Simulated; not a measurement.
# Quasi-harmonic thermodynamics of GaAs (F-43m), part 2 of 2

Aim: the lattice, expansion, heat capacity and bulk modulus of GaAs as it warms.

Measurements to reproduce:
- volume expansion coefficient 16.2 1e-6/K, heat capacity C_P per formula unit 46.8 J/mol/K and bulk modulus 74.8 GPa near room temperature (given in “High-Throughput Prediction of Finite-Temperature Properties using the Quasi-Harmonic Approximation”, 2016, arXiv:1603.06924)

DFT r2SCAN, scalar-relativistic, plane waves, PAW.

So far. Step 2 (Probe on a coarse mesh): The start is under 0.50 GPa at this level and looks like an insulator or semiconductor on this mesh. Step 4 (Tight relaxation): The residual pressure is 0.0023 GPa, small enough for phonons. The relaxed cell has a = 5.666 Å (conventional setting).

**5. Phonons on strained cells**

The study relaxes the crystal at several strains, solves the phonons on some of them and minimises the free energy at each temperature (static energy, vibrations, the electrons in a metal, and PV under a set pressure); the q-mesh sets how far the force constants reach.

Contents of input.yaml:

```yaml
crystal:
  lattice:
    - [0.0, 2.8332037366, 2.8332037366]
    - [2.8332037366, 0.0, 2.8332037366]
    - [2.8332037366, 2.8332037366, 0.0]
  atoms:
    - { symbol: Ga, position: [0.0, 0.0, 0.0] }
    - { symbol: As, position: [0.25, 0.25, 0.25] }
kpoints:
  mp_grid: { grid: [8, 8, 8] }
hamiltonian:
  xc: r2scan
scf:
  occupations: { method: fixed }
  lower_state_search: "off"
output:
  eigenvalues: true
phonons:
  method: dfpt
  qmesh: [4, 4, 4]
  temperatures: { t_max: 800.0, t_step: 50 }
  thermal_expansion: {}
```

Run with:

```sh
$ dft run input.yaml --threads 8 --pin off --max-ram 16384MiB --backend cpu --events-out ev --progress --plain --runs-dir out
```

Numbers of over 12 decimals in the logs are rounded to 6 here.

The log of the run:

```text
Warning: phonons: the dynamical matrix that this run interpolates holds no multipole term above the dipole-dipole one, and a site of this crystal is no centre of inversion, so its interpolated transverse optical and acoustic branches and sound speeds can stay off near Gamma, and the density of states and the thermodynamics with them. What a run solves at a wave vector of phonons.qpoints, Gamma apart, where the deck admits one, is free of this, and under fd what a larger phonons.supercell samples
[...]
Crystal: 2 atoms, lattice volume = 45.484 Å³
Basis set: ecut = 580 eV, 1459 PW (Γ), exchange–correlation on 160×160×160 points (125 copies of the dense FFT grid, shifted against one another)
Bands: 18, of which v1, the nominal top of the filled ones, is band 14 counted from 1 (13 counted from 0)
Symmetry: 24 space group operations
[...]
k-points: 29 of 512 (time reversal used)
[...]
SCF iter   1: F=-8655.743245 eV  HF=-8655.746601 eV  |F-HF|=3.36e-3  |Δ(HF+E_count)|=         —  Δρ=8.11e-3  dr2=1.12e-2  dr2_τ=4.34e-3  ethr=1.77e-3  ⟨swp⟩=4.2  Hψ=2296  notcnv=0  defer=45
[...]
SCF iter   9: F=-8655.755773 eV  HF=-8655.755773 eV  |F-HF|=3.64e-12  |Δ(HF+E_count)|=  4.37e-11  Δρ=6.25e-8  dr2=2.32e-12  dr2_τ=2.37e-14  ethr=1.00e-12  ⟨swp⟩=6.6  Hψ=2735  notcnv=0
SCF 1 converged in 9 iterations: F = -8655.755773 eV  dr2 = 2.32e-12
[...]
relax step   1: F+E_penalty+E_count = -8655.75577343 eV  Δ(F+E_penalty+E_count) = +0.000e0 eV  max|allowed force component| = 1.006e-16 eV/Å  Δτ_max = 0.0000 Å  (9 SCF iters, accepted)
SCF converged after 9 iterations
Free energy (F): -8655.755773 eV
[...]
Internal energy: -8655.755773 eV  (E = F + TS)
E sigma→0 (E₀):  -8655.755773 eV
Fermi energy:    7.846047 eV
[...]
--- Stress (GPa, compression-positive) ---
        0.002549      -0.000000      -0.000000
       -0.000000       0.002549       0.000000
       -0.000000       0.000000       0.002549
  P = ⅓ Tr σ = 0.0025 GPa (0.025 kbar)
--- Band table (eV; the first three rows and the last of 29) ---
  k-point 0: bands = [... 10 lower, -5.3124, 7.8460, 7.8460, 7.8460, 8.8079, 11.8936, 11.8936, 11.8936]
  k-point 1: bands = [... 10 lower, -5.1216, 5.9373, 7.6062, 7.6062, 9.7991, 12.2519, 12.2519, 12.4082]
  k-point 2: bands = [... 10 lower, -4.5907, 3.6715, 7.1521, 7.1521, 9.6571, 12.7915, 12.7915, 14.2765]
  k-point 28: bands = [... 10 lower, -2.6568, 1.0871, 4.2360, 4.4439, 12.8466, 12.9118, 13.7414, 14.3343]
── thermal expansion: 3 new cells, 3 in all ──
thermal expansion: relaxation of cell 2
thermal expansion: relaxation of cell 3
── thermal expansion: 2 new cells, 5 in all ──
thermal expansion: relaxation of cell 4
thermal expansion: electrons of cell 4
thermal expansion: phonons of cell 4
thermal expansion: relaxation of cell 5
thermal expansion: electrons of cell 1
thermal expansion: electrons of cell 2
thermal expansion: electrons of cell 3
thermal expansion: electrons of cell 5
thermal expansion: phonons of cell 5
── thermal expansion: 5 new cells, 10 in all ──
thermal expansion: relaxation of cell 6
thermal expansion: relaxation of cell 7
thermal expansion: relaxation of cell 8
thermal expansion: relaxation of cell 9
thermal expansion: relaxation of cell 10
thermal expansion: electrons of cell 6
thermal expansion: electrons of cell 7
thermal expansion: electrons of cell 8
thermal expansion: electrons of cell 9
thermal expansion: electrons of cell 10
thermal expansion: phonons of cell 6
thermal expansion: phonons of cell 7
--- Relaxed structure (1 steps of the walk, 1 accepted, 0 SCFs on fresh bases) ---
  F+E_penalty+E_count = -8655.75577343 eV   max|allowed force component| = 1.006e-16 eV/Å
  atoms:
    - { symbol: Ga, position: [0.0, 0.0, 0.0] }
    - { symbol: As, position: [0.250000, 0.250000, 0.250000] }
--- Thermal expansion: 10 cells in 3 rounds, 0 GPa ---
  no lower state was looked for at cell 4: scf.lower_state_search: off
  without vibrations: a 4.00680, b 4.00680, c 4.00680 Å, V 45.4861 Å³, B 72.49 GPa
  at 0 K: a 4.01176, b 4.01176, c 4.01176 Å, V 45.6553 Å³, B 71.60 GPa
  zero-point expansion: a +0.124, b +0.124, c +0.124, V +0.372 %
      T/K        a/Å        b/Å        c/Å       V/Å³ | expansion of a, b, c, V (1e-6/K)   | that of V in the mean from 25 °C | C_P, C_V (J/mol K of the cell) | B_T, B_S (GPa)
     0.00    4.01176    4.01176    4.01176    45.6553 |    0.00    0.00    0.00    0.00 |   11.54 |     0.000     0.000 |    71.60    71.60
   100.00    4.01208    4.01208    4.01208    45.6661 |    2.89    2.89    2.89    8.68 |   16.17 |    29.297    29.282 |    71.31    71.35
   200.00    4.01392    4.01392    4.01392    45.7290 |    5.71    5.71    5.71   17.12 |   18.67 |    42.768    42.654 |    70.52    70.71
   298.15    4.01638    4.01638    4.01638    45.8130 |    6.62    6.62    6.62   19.85 |       - |    46.622    46.397 |    69.65    69.99
   350.00    4.01778    4.01778    4.01778    45.8611 |    6.88    6.88    6.88   20.63 |   20.27 |    47.601    47.316 |    69.18    69.60
   450.00    4.02062    4.02062    4.02062    45.9583 |    7.22    7.22    7.22   21.65 |   20.90 |    48.709    48.311 |    68.27    68.83
   550.00    4.02357    4.02357    4.02357    46.0596 |    7.45    7.45    7.45   22.36 |   21.38 |    49.341    48.827 |    67.35    68.06
   650.00    4.02661    4.02661    4.02661    46.1642 |    7.65    7.65    7.65   22.96 |   21.79 |    49.760    49.128 |    66.43    67.28
   750.00    4.02973    4.02973    4.02973    46.2715 |    7.83    7.83    7.83   23.49 |   22.15 |    50.073    49.318 |    65.50    66.50
   800.00    4.03132    4.03132    4.03132    46.3262 |    7.91    7.91    7.91   23.74 |   22.32 |    50.206    49.388 |    65.04    66.12
  the static fit leaves 0.001 meV an atom of the energies and, of the stresses, 0.000 GPa of each cell's largest along a strain (root mean squares over the cells), whose Pulay part it has at -0.010 GPa
  vibrations' free energy: its fit passes through its cells
  the electrons' free energy at temperature is in it; its fit leaves 0.0000 meV an atom at the most
  free energies summed between the sampled wave vectors
  estimated error of the fitted expansion in any direction: up to 0.043e-6/K, at 800 K, with few degrees of freedom (an estimate, not a bound: it was exceeded on models of known expansion)
  by sums over the sampled wave vectors an expansion of the volume parts by up to 0.70e-6/K
  by a static energy of one degree less an expansion of the volume parts by up to 0.01e-6/K
  band gaps on the cells' k-points are 0.666 to 1.203 eV
```

Elapsed: 83 min, on 8 threads of Arm Neoverse N1, shared host; peak memory 2.7 GiB; 11 h of CPU time.

This step gave:

```yaml
pressure: 0.002549 GPa
gap_on_the_k_mesh: 0.9618 eV
volume_expansion_coefficient_at_298_k: 19.85 1e-6/K
c_p_at_298_k: 23.31 J/mol-atom/K
entropy_at_298_k: 32.31 J/mol-atom/K
isothermal_bulk_modulus_at_298_k: 69.65 GPa
grueneisen_parameter_at_298_k: 0.8222
volume_at_298_k: 22.91 Å³/atom
principal_linear_expansion_coefficients_at_298_k: 6.617, 6.617, 6.617 1e-6/K
```

Strained cells of the study; zero-point energy where phonons were solved; the pressures are stresses at a fixed cutoff and can carry an offset from the finite basis. Expansion cells, by row:

| cell | \|a\| (Å) | \|b\| (Å) | \|c\| (Å) | V (Å³/atom) | E - E_lowest (meV/atom) | pressure, compression positive (GPa) | gap (eV) | zero-point energy (meV/atom) |
| --- | --- | --- | --- | --- | --- | --- | --- | --- |
| 1 | 4.007 | 4.007 | 4.007 | 22.74 | 0 | -0.007 | 0.9618 | - |
| 2 | 4.039 | 4.039 | 4.039 | 23.29 | 2.87 | -1.647 | 0.7711 | - |
| 3 | 3.975 | 3.975 | 3.975 | 22.21 | 3.008 | 1.823 | 1.156 | - |
| 4 | 4.007 | 4.007 | 4.007 | 22.75 | 0 | -0.027 | 0.9596 | 33.8 |
| 5 | 4.027 | 4.027 | 4.027 | 23.09 | 1.173 | -1.074 | 0.8398 | 33.23 |
| 6 | 4.018 | 4.018 | 4.018 | 22.94 | 0.365 | -0.611 | 0.8937 | 33.48 |
| 7 | 4.04 | 4.04 | 4.04 | 23.32 | 3.121 | -1.714 | 0.7629 | 32.86 |
| 8 | 3.967 | 3.967 | 3.967 | 22.08 | 4.648 | 2.293 | 1.203 | - |
| 9 | 3.987 | 3.987 | 3.987 | 22.41 | 1.127 | 1.094 | 1.08 | - |
| 10 | 4.057 | 4.057 | 4.057 | 23.61 | 6.901 | -2.486 | 0.6658 | - |

Quasi-harmonic; a, b, c are the run's own cell vectors. Expansion, by row:

| T (K) | a (Å) | b (Å) | c (Å) | alpha (deg) | beta (deg) | gamma (deg) | cell volume (Å³/cell) | alpha_a (1e-6/K) | alpha_b (1e-6/K) | alpha_c (1e-6/K) | alpha_V (1e-6/K) | C_P (J/mol-atom/K) | C_V (J/mol-atom/K) | S (J/mol-atom/K) | B_T (GPa) | B_S (GPa) | Grueneisen | extrapolation | fit error (1e-6/K) |
| --- | --- | --- | --- | --- | --- | --- | --- | --- | --- | --- | --- | --- | --- | --- | --- | --- | --- | --- | --- |
| 0 | 4.012 | 4.012 | 4.012 | 60 | 60 | 60 | 45.66 | 0 | 0 | 0 | 0 | 0 | 0 | 0 | 71.6 | 71.6 | - | 0 | 0 |
| 50 | 4.012 | 4.012 | 4.012 | 60 | 60 | 60 | 45.66 | 0.31 | 0.31 | 0.31 | 0.93 | 6.607 | 6.607 | 3.381 | 71.56 | 71.56 | 0.138 | 0 | 0 |
| 100 | 4.012 | 4.012 | 4.012 | 60 | 60 | 60 | 45.67 | 2.89 | 2.89 | 2.89 | 8.68 | 14.65 | 14.64 | 10.6 | 71.31 | 71.35 | 0.581 | 0 | 0 |
| 150 | 4.013 | 4.013 | 4.013 | 60 | 60 | 60 | 45.69 | 4.73 | 4.73 | 4.73 | 14.18 | 19.13 | 19.11 | 17.5 | 70.94 | 71.05 | 0.724 | 0 | 0.01 |
| 200 | 4.014 | 4.014 | 4.014 | 60 | 60 | 60 | 45.73 | 5.71 | 5.71 | 5.71 | 17.12 | 21.38 | 21.33 | 23.34 | 70.52 | 70.71 | 0.78 | 0 | 0.01 |
| 250 | 4.015 | 4.015 | 4.015 | 60 | 60 | 60 | 45.77 | 6.27 | 6.27 | 6.27 | 18.81 | 22.61 | 22.52 | 28.26 | 70.08 | 70.35 | 0.807 | 0 | 0.01 |
| 298.1 | 4.016 | 4.016 | 4.016 | 60 | 60 | 60 | 45.81 | 6.62 | 6.62 | 6.62 | 19.85 | 23.31 | 23.2 | 32.31 | 69.65 | 69.99 | 0.822 | 0 | 0.02 |
| 300 | 4.016 | 4.016 | 4.016 | 60 | 60 | 60 | 45.81 | 6.63 | 6.63 | 6.63 | 19.89 | 23.33 | 23.22 | 32.45 | 69.63 | 69.97 | 0.823 | 0 | 0.02 |
| 350 | 4.018 | 4.018 | 4.018 | 60 | 60 | 60 | 45.86 | 6.88 | 6.88 | 6.88 | 20.63 | 23.8 | 23.66 | 36.09 | 69.18 | 69.6 | 0.833 | 0 | 0.02 |
| 400 | 4.019 | 4.019 | 4.019 | 60 | 60 | 60 | 45.91 | 7.06 | 7.06 | 7.06 | 21.19 | 24.12 | 23.95 | 39.29 | 68.73 | 69.22 | 0.841 | 0 | 0.02 |
| 450 | 4.021 | 4.021 | 4.021 | 60 | 60 | 60 | 45.96 | 7.22 | 7.22 | 7.22 | 21.65 | 24.36 | 24.16 | 42.14 | 68.27 | 68.83 | 0.847 | 0 | 0.02 |
| 500 | 4.022 | 4.022 | 4.022 | 60 | 60 | 60 | 46.01 | 7.34 | 7.34 | 7.34 | 22.03 | 24.53 | 24.3 | 44.72 | 67.81 | 68.45 | 0.851 | 0 | 0.01 |
| 550 | 4.024 | 4.024 | 4.024 | 60 | 60 | 60 | 46.06 | 7.45 | 7.45 | 7.45 | 22.36 | 24.67 | 24.41 | 47.06 | 67.35 | 68.06 | 0.856 | 0 | 0.01 |
| 600 | 4.025 | 4.025 | 4.025 | 60 | 60 | 60 | 46.11 | 7.56 | 7.56 | 7.56 | 22.67 | 24.78 | 24.5 | 49.21 | 66.89 | 67.67 | 0.859 | 0 | 0.01 |
| 650 | 4.027 | 4.027 | 4.027 | 60 | 60 | 60 | 46.16 | 7.65 | 7.65 | 7.65 | 22.96 | 24.88 | 24.56 | 51.2 | 66.43 | 67.28 | 0.863 | 0 | 0.01 |
| 700 | 4.028 | 4.028 | 4.028 | 60 | 60 | 60 | 46.22 | 7.74 | 7.74 | 7.74 | 23.23 | 24.96 | 24.62 | 53.05 | 65.96 | 66.89 | 0.866 | 0 | 0.02 |
| 750 | 4.03 | 4.03 | 4.03 | 60 | 60 | 60 | 46.27 | 7.83 | 7.83 | 7.83 | 23.49 | 25.04 | 24.66 | 54.77 | 65.5 | 66.5 | 0.869 | 0 | 0.03 |
| 800 | 4.031 | 4.031 | 4.031 | 60 | 60 | 60 | 46.33 | 7.91 | 7.91 | 7.91 | 23.74 | 25.1 | 24.69 | 56.39 | 65.04 | 66.12 | 0.872 | 0 | 0.04 |

Table of expansion coefficient by temperature; values in 1e-6/K:

| temperature (K) | volume | principal 1 |
| --- | --- | --- |
| 0 | 0 | 0 |
| 50 | 0.93 | 0.31 |
| 100 | 8.68 | 2.89 |
| 150 | 14.2 | 4.73 |
| 200 | 17.1 | 5.71 |
| 250 | 18.8 | 6.27 |
| 298 | 19.9 | 6.62 |
| 300 | 19.9 | 6.63 |
| 350 | 20.6 | 6.88 |
| 400 | 21.2 | 7.06 |
| 450 | 21.6 | 7.22 |
| 500 | 22.0 | 7.34 |
| 550 | 22.4 | 7.45 |
| 600 | 22.7 | 7.56 |
| 650 | 23.0 | 7.65 |
| 700 | 23.2 | 7.74 |
| 750 | 23.5 | 7.83 |
| 800 | 23.7 | 7.91 |

At 298 K the volume expansion is 19.9 × 10⁻⁶/K and B_T is 69.6 GPa. The program raised the cutoff to 580 eV by itself: with no cutoff typed, the study takes about 1.16 times the default for its relaxations and scales it with the volume for the phonons.

**6. Summary of results**

```yaml
settings_of_these_figures: r2SCAN, 580 eV, k 8×8×8, q 4×4×4
volume_expansion_coefficient_at_298_k: 19.85 1e-6/K
c_p_at_298_k: 23.31 J/mol-atom/K
entropy_at_298_k: 32.31 J/mol-atom/K
isothermal_bulk_modulus_at_298_k: 69.65 GPa
grueneisen_parameter_at_298_k: 0.8222
volume_at_298_k: 22.91 Å³/atom
principal_linear_expansion_coefficients_at_298_k: 6.617, 6.617, 6.617 1e-6/K
```

Near room temperature GaAs expands by 19.9 × 10⁻⁶/K in volume by r2SCAN, with C_P = 23.3 J/(mol K) per mole of atoms and B_T = 69.6 GPa. C_P at room temperature is 93 % of the classical 3R an atom. A measured volume expansion coefficient near room temperature is 16.2 1e-6/K (arXiv:1603.06924); the calculated 19.9 1e-6/K differs by +23 %. A measured bulk modulus near room temperature is 74.8 GPa (arXiv:1603.06924); the calculated 69.6 GPa differs by -7 %. The table does not say whether its value is isothermal or adiabatic. A measured heat capacity per formula unit near room temperature is 46.8 J/mol/K (arXiv:1603.06924); the calculated 46.6 J/mol/K agrees within half a per cent. The interpolation has no quadrupole term, so branches near the zone centre are less sure, since this crystal has sites that are not centres of inversion. The PAW files were made for PBE and are used here under another functional, for which the program regenerates the frozen cores.

[Logs are printed without paths, hosts, clocks, repeated set-up lines and the standing remarks that a program may print on its own settings, such as how far it seeks lower states.]

[Hosts, paths, dates, database ids (printed as entryN), source tags and the programs' standing remarks are cut or masked in the printed files.]

[A step with changed settings may run another functional than the one named; its input shows which.]

[Pressures of single members of a volume series are the stress at the run's cutoff; with an incomplete basis they can lie off −dE/dV of the same runs, and they are not shown converged.]
